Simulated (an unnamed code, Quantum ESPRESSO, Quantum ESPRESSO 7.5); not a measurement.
## Tuning the work function of Al(100)

Wanted: work-function changes of Al(100) along a row of adsorbates.

Main program and level: Quantum ESPRESSO 7.5; plane-wave DFT, PBEsol, GBRV ultrasoft pseudopotentials (geometry by the unnamed code with PAW datasets; geometry under PBE).

The experiments to compare with:

For Al (clean (100) face), “Properties of real metallic surfaces: Effects of density functional semilocality and van der Waals nonlocality” (2017, arxiv:1702.08515) quotes earlier work: work function (clean (100) face) 4.32 eV.

## 1. The starting structure

The cell holds 5 atoms: 5 Al. Its edges and angles: a = 2.864 Å, b = 2.864 Å, c = 24.100 Å, α = 90.0°, β = 90.0°, γ = 90.0°. It derives from Al. Vacuum lies along c.

This is the clean slab. Each overlayer is one atom a surface cell, set on the hollow site and held there by symmetry.

## 2. Relaxation with the unnamed code, clean face

A relaxation in the unnamed code fixes the structure of this slab for the runs on it.

File input.yaml:

```yaml
crystal:
  lattice:
    - [2.8637824638, 0.0, 0.0]
    - [0.0, 2.8637824638, 0.0]
    - [0.0, 0.0, 24.1]
  atoms:
    - { symbol: Al, position: [0.0, 0.0, 0.3319502075] }
    - { symbol: Al, position: [0.5, 0.5, 0.4159751037] }
    - { symbol: Al, position: [0.0, 0.0, 0.5] }
    - { symbol: Al, position: [0.5, 0.5, 0.5840248963] }
    - { symbol: Al, position: [0.0, 0.0, 0.6680497925] }
kpoints:
  mp_grid: { grid: [8, 8, 1] }
hamiltonian:
  xc: pbe
scf:
  occupations: { method: fermi_dirac, width: 0.1 }
  convergence: { dr2_threshold: 1.0e-08 }
efield:
  axis: 3
  dipole_correction: true
  ramp_position: 0.97
  ramp_width: 0.04
relax:
  f_tol: 0.01
  constraints: [{ sites: [0, 1, 2] }]
output:
  write_potential: true
  write_density: true
  volumetric_format: npy
```

Command:

```sh
$ dft run input.yaml --threads 2 --pin off --max-ram 4096MiB --backend cpu --events-out ev --progress --plain --runs-dir out
```

Numbers of over 12 decimals in the logs are rounded to 6 here.

The log of the run:

```text
Engine: dft, x86_64-unknown-linux-gnu
Pseudopotentials: kind: paw
Pseudopotential: Al, paw, valence charge 3, recommended cutoff 420 eV (normal), Al.paw
Functional definition: PBE
  parameter kappa = 0.804
  parameter beta = 0.066725
  exchange = pbe_x(kappa = kappa, mu = beta*pi^2/3)
  correlation = pbe_c(beta = beta)
Crystal: 5 atoms, lattice volume = 197.650 Å³
Basis set: ecut = 420 eV, 3877 PW (Γ), exchange–correlation on 40×40×324 points (8 copies of the dense FFT grid, shifted against one another)
Bands: 13, of which v1, the nominal top of the filled ones, is band 8 counted from 1 (7 counted from 0)
Symmetry: 8 space group operations
k-points: 15 of 64
Non-local potential: Al, projectors of the file, l = 0: 2, l = 1: 2, l = 2: 1
PAW form: soft (Blöchl's): semilocal exchange-correlation on the pseudo side does not see the compensation charge
PAW one-centre angular grid: Al, 110 points (default); XC on 64 Gauss nodes
Initial density: superposition of atomic densities (neutral atoms: chi_scale 0, normalization atom), corrected by the library's trained network
Initial wavefunctions: pseudopotential atomic-orbital guess
Functional: x = pbe(κ = 0.804, μ = 0.219515), c = pbe(β = 0.066725)
SCF iter   1: F=—  HF=-2686.569276 eV  |F-HF|=—  |Δ(HF+E_count)|=         —  Δρ=1.12e-3  dr2=8.45e-3  ethr=1.77e-3  p=-0.000 e·Å  D=-2.22e-4 V/Å  ΔV_dip=0.01 eV  dr2_dipole=1.23e-5  V_vac-E_F(+/−)=4.10/4.09 eV  ⟨swp⟩=8.2  Hψ=1543  notcnv=0
efield: sawtooth ramp at fractional position 0.9700 (set: `efield.ramp_position`, or a place that a band, a saddle search or an elastic batch's reference lends), width 0.0400; the density the first Hamiltonian is built on has a dipole p = -0.000 e·Å; the dipole correction subtracts the counter field D = -2.22e-4 V/Å, which shifts the + side's vacuum level by +0.01 eV against the − side's; the planar-averaged density in the ramp window peaks in size at 3.6e-5 e/Å³
preconditioner: auto → LDOS  [metal: Δε(μ)=0.025 eV  Ē_g=6.571 eV  σ=0.100 eV  W_gap=0.06  n_scr=12 (ndim 8)  ℏωp=10.2 eV  f_vac=0.464  D(μ)=2.73/eV (n_scr^D=12)  β→1.0]
SCF iter   2: F=—  HF=-2686.568472 eV  |F-HF|=—  |Δ(HF+E_count)|=   8.04e-4  Δρ=5.39e-4  dr2=1.29e-3  ethr=5.64e-5  p=-0.000 e·Å  D=-4.99e-6 V/Å  ΔV_dip=0.00 eV  dr2_dipole=5.42e-7  V_vac-E_F(+/−)=4.22/4.22 eV  ⟨swp⟩=2.5  Hψ=466  notcnv=0  defer=1
SCF iter   3: F=—  HF=-2686.568485 eV  |F-HF|=—  |Δ(HF+E_count)|=   1.31e-5  Δρ=1.23e-4  dr2=1.67e-4  ethr=8.61e-6  p=-0.000 e·Å  D=-1.61e-5 V/Å  ΔV_dip=0.00 eV  dr2_dipole=3.59e-7  V_vac-E_F(+/−)=4.23/4.23 eV  ⟨swp⟩=2.3  Hψ=302  notcnv=0  defer=1
SCF iter   4: F=—  HF=-2686.568490 eV  |F-HF|=—  |Δ(HF+E_count)|=   5.00e-6  Δρ=3.10e-5  dr2=9.91e-6  ethr=1.11e-6  p=-0.000 e·Å  D=-3.75e-6 V/Å  ΔV_dip=0.00 eV  dr2_dipole=1.52e-8  V_vac-E_F(+/−)=4.22/4.22 eV  ⟨swp⟩=2.1  Hψ=269  notcnv=0  defer=1
SCF iter   5: F=—  HF=-2686.568745 eV  |F-HF|=—  |Δ(HF+E_count)|=   2.55e-4  Δρ=5.14e-6  dr2=7.77e-8  ethr=6.61e-8  p=0.000 e·Å  D=5.13e-7 V/Å  ΔV_dip=-0.00 eV  dr2_dipole=6.33e-12  V_vac-E_F(+/−)=4.22/4.22 eV  ⟨swp⟩=2.7  Hψ=329  notcnv=0  defer=1
SCF iter   6: F=—  HF=-2686.568745 eV  |F-HF|=—  |Δ(HF+E_count)|=   1.02e-7  Δρ=1.12e-6  dr2=1.01e-8  ethr=6.67e-11  p=0.000 e·Å  D=2.84e-7 V/Å  ΔV_dip=-0.00 eV  dr2_dipole=1.98e-12  V_vac-E_F(+/−)=4.22/4.22 eV  ⟨swp⟩=10.0  Hψ=1335  notcnv=0
SCF iter   7: F=-2686.568745 eV  HF=-2686.568745 eV  |F-HF|=7.20e-10  |Δ(HF+E_count)|=   7.13e-9  Δρ=2.39e-7  dr2=4.25e-10  ethr=6.67e-11  p=0.000 e·Å  D=1.94e-7 V/Å  ΔV_dip=-0.00 eV  dr2_dipole=2.30e-13  V_vac-E_F(+/−)=4.22/4.22 eV  ⟨swp⟩=8.5  Hψ=1108  notcnv=0
SCF 1 converged in 7 iterations: F = -2686.568745 eV  dr2 = 4.25e-10
  greatest PAW one-centre occupation: 0.475 electrons in one spin orbital (limit 2), on the Al atom at site 0 (counted from 0), in its partial waves of l = 0
relax step   1: F+E_penalty+E_count = -2686.56874533 eV  Δ(F+E_penalty+E_count) = +0.000e0 eV  max|allowed force component| = 1.837e-2 eV/Å  Δτ_max = 0.0000 Å  (7 SCF iters, accepted)
Initial density: handed on by an earlier stage of this run
Initial wavefunctions: those handed on with the density
iter 1 solved again at ethr=8.34e-7 eV; its pass at ethr=3.10e-3 eV (dr2=1.25e-4 eV) is discarded
SCF iter   1: F=—  HF=-2686.568545 eV  |F-HF|=—  |Δ(HF+E_count)|=         —  Δρ=9.02e-5  dr2=1.27e-4  ethr=8.34e-7  p=0.000 e·Å  D=1.93e-7 V/Å  ΔV_dip=-0.00 eV  dr2_dipole=1.16e-5  V_vac-E_F(+/−)=4.22/4.22 eV  ⟨swp⟩=1.7  Hψ=785  notcnv=0  defer=1
efield: sawtooth ramp at fractional position 0.9700 (set: `efield.ramp_position`, or a place that a band, a saddle search or an elastic batch's reference lends), width 0.0400; the density the first Hamiltonian is built on has a dipole p = 0.000 e·Å; the dipole correction subtracts the counter field D = 1.93e-7 V/Å, which shifts the + side's vacuum level by -0.00 eV against the − side's; the planar-averaged density in the ramp window peaks in size at 1.1e-7 e/Å³
preconditioner: auto → LDOS  [metal: Δε(μ)=0.023 eV  Ē_g=6.560 eV  σ=0.100 eV  W_gap=0.06  n_scr=12 (ndim 8)  ℏωp=10.2 eV  f_vac=0.462  D(μ)=2.73/eV (n_scr^D=12)  β→1.0]
SCF iter   2: F=—  HF=-2686.568526 eV  |F-HF|=—  |Δ(HF+E_count)|=   1.88e-5  Δρ=5.14e-5  dr2=2.54e-5  ethr=8.34e-7  p=-0.000 e·Å  D=-1.04e-5 V/Å  ΔV_dip=0.00 eV  dr2_dipole=6.89e-6  V_vac-E_F(+/−)=4.22/4.22 eV  ⟨swp⟩=2.3  Hψ=282  notcnv=0  defer=1
SCF iter   3: F=—  HF=-2686.568777 eV  |F-HF|=—  |Δ(HF+E_count)|=   2.51e-4  Δρ=1.20e-5  dr2=2.14e-6  ethr=1.70e-7  p=0.000 e·Å  D=3.55e-5 V/Å  ΔV_dip=-0.00 eV  dr2_dipole=4.11e-7  V_vac-E_F(+/−)=4.22/4.22 eV  ⟨swp⟩=2.3  Hψ=303  notcnv=0  defer=1
SCF iter   4: F=—  HF=-2686.568778 eV  |F-HF|=—  |Δ(HF+E_count)|=   1.04e-6  Δρ=2.46e-6  dr2=1.22e-7  ethr=1.43e-8  p=0.000 e·Å  D=3.59e-5 V/Å  ΔV_dip=-0.00 eV  dr2_dipole=3.69e-8  V_vac-E_F(+/−)=4.22/4.22 eV  ⟨swp⟩=2.1  Hψ=293  notcnv=0  defer=1
SCF iter   5: F=-2686.568778 eV  HF=-2686.568778 eV  |F-HF|=5.63e-10  |Δ(HF+E_count)|=   1.21e-8  Δρ=4.83e-7  dr2=2.26e-9  ethr=6.67e-11  p=0.000 e·Å  D=3.55e-5 V/Å  ΔV_dip=-0.00 eV  dr2_dipole=7.42e-10  V_vac-E_F(+/−)=4.22/4.22 eV  ⟨swp⟩=7.9  Hψ=1328  notcnv=0
SCF 2 converged in 5 iterations: F = -2686.568778 eV  dr2 = 2.26e-9
  greatest PAW one-centre occupation: 0.475 electrons in one spin orbital (limit 2), on the Al atom at site 4 (counted from 0), in its partial waves of l = 0
relax step   2: F+E_penalty+E_count = -2686.56877773 eV  Δ(F+E_penalty+E_count) = -3.240e-5 eV  max|allowed force component| = 3.815e-3 eV/Å  Δτ_max = 0.0051 Å  (5 SCF iters, accepted)
NSCF: frozen V_eff on 15 k-points
the search or the solves at the SCF's close seem to have found levels that the self-consistency loop had missed (the run counts 1). By its estimate they hold under 1e-12 electrons; where the run keeps them, the occupations were computed again with them
SCF converged after 5 iterations
Free energy (F): -2686.568778 eV
Harris-Foulkes:  -2686.568778 eV  (|F-HF|=5.63e-10)
Internal energy: -2686.483020 eV  (E = F + TS)
E sigma→0 (E₀):  -2686.525899 eV
Entropy (-TS):   -0.085758 eV (-17.152 meV/atom)
Fermi energy:    0.933986 eV
Dipole field:    D = 0.000072 V/Å  (p = 0.000079 e·Å, saw-weighted, corrected)
Work function:   Φ+ = 4.2210 eV   Φ− = 4.2228 eV
Levels:          The Fermi level and band energies are counted from a zero that moves with the ramp; work functions are not
--- Per-component energies (eV) ---
  E_band       = -48.574239
  E_kinetic    = 108.526350
  E_local      = -3301.253321  (includes V_loc(G=0)·N_el)
  E_nonlocal   = 52.267236
  E_hartree    = 1625.358909
  E_xc         = -195.624311
  E_vxc        = -140.682723  (∫ρ·V_xc dr)
  E_paw        = -2336.474996  (= ΣΔE_a)
  E_vpaw       = -18.149493  (= ΣTr[D̂ρ^β])
  E_aug_tail   = -0.000011  (compensation charges beyond the density's cutoff)
  E_efield     = 0.000000  (sawtooth field / dipole correction)
  E_vefield    = -0.000260  (∫n·V_field dr)
  E_ewald      = 1360.717124
  E_smearing   = -0.085758  (= −TS)
  E_closure    = 0.000000  (closes the sum)
  Σ components = -2686.568778   (vs F -2686.568778, Δ=0.00e0)
--- Forces (eV/Å), atoms counted from 1 ---
  atom   1  Al    -0.00000000     0.00000000    -0.01077066
  atom   2  Al    -0.00000000     0.00000000     0.01839958
  atom   3  Al    -0.00000000     0.00000000    -0.01170962
  atom   4  Al     0.00000000     0.00000000     0.00381514
  atom   5  Al     0.00000000     0.00000000     0.00025344
  max |Σ_I F_I| component: 1.21e-5 eV/Å
--- Band table (eV; the first three rows and the last of 15) ---
  k-point 0: bands = [... 4 lower, -3.0585, -1.1945, 1.8944, 3.9484, 4.8188, 5.8274, 5.9171, 6.4164, ... 1 higher]
  k-point 1: bands = [... 4 lower, -2.7857, -0.9340, 2.1359, 3.2639, 3.9941, 4.3010, 5.1026, 5.4665, ... 1 higher]
  k-point 2: bands = [... 4 lower, -1.9751, -0.1614, -0.0959, 0.7751, 2.1760, 3.0155, 4.0639, 5.0748, ... 1 higher]
  k-point 14: bands = [... 4 lower, -0.4481, -0.3559, 0.2961, 0.5106, 0.5106, 0.7556, 1.8438, 2.1686, ... 1 higher]
--- Relaxed structure (2 steps of the walk, 2 accepted, 0 SCFs on fresh bases) ---
  F+E_penalty+E_count = -2686.56877773 eV   max|allowed force component| = 3.815e-3 eV/Å
  atoms:
    - { symbol: Al, position: [0.0, 0.0, 0.331950] }
    - { symbol: Al, position: [0.500000, 0.500000, 0.415975] }
    - { symbol: Al, position: [0.0, 0.0, 0.500000] }
    - { symbol: Al, position: [0.500000, 0.500000, 0.583815] }
    - { symbol: Al, position: [0, 0.0, 0.668004] }
```

It took 2.5 s on 2 threads of Intel Xeon 6975P-C (Granite Rapids), shared host; peak memory 0.42 GiB.

Relaxation path:

```
step  energy less that of the first step (eV)  largest force component (eV/Å)
   1                                   0.0000                          0.0184
   2                                   0.0000                          0.0038
```

Forces are held to the 8 operations that the run works with; a distortion that breaks them can't arise in this run.

The relaxed structure:

```xyz
5
Lattice="2.8638 0.0000 0.0000 0.0000 2.8638 0.0000 0.0000 0.0000 24.1000" Properties=species:S:1:pos:R:3
Al    0.0000    0.0000    8.0000
Al    1.4319    1.4319   10.0250
Al    0.0000    0.0000   12.0500
Al    1.4319    1.4319   14.0699
Al    0.0000    0.0000   16.0989
```

 Held were the atoms numbered 1, 2 and 3; the forces quoted are those on the free ones.

Read from the output:

- free energy: -2686.5688 eV
- energy at zero smearing: -2686.5259 eV
- smearing term TS: 0.08576 eV
- Fermi energy: 0.9340 eV
- symmetry operations: 8
- work function of the upper face: 4.221 eV
- work function of the lower face: 4.223 eV
- dipole along the normal: 7.91e-5 e·Å

[end of part 1 of 7]

[Logs are printed without paths, hosts, clocks, repeated set-up lines and the standing remarks that a program may print on its own settings, such as how far it seeks lower states.]

[Hosts, paths, dates, database ids (printed as entryN), source tags and the programs' standing remarks are cut or masked in the printed files.]

[Maps of the electrostatic potential energy from the unnamed code leave out the sawtooth potential of an applied field or a dipole correction, so their vacuum need not be flat; planar profiles and work functions include it.]
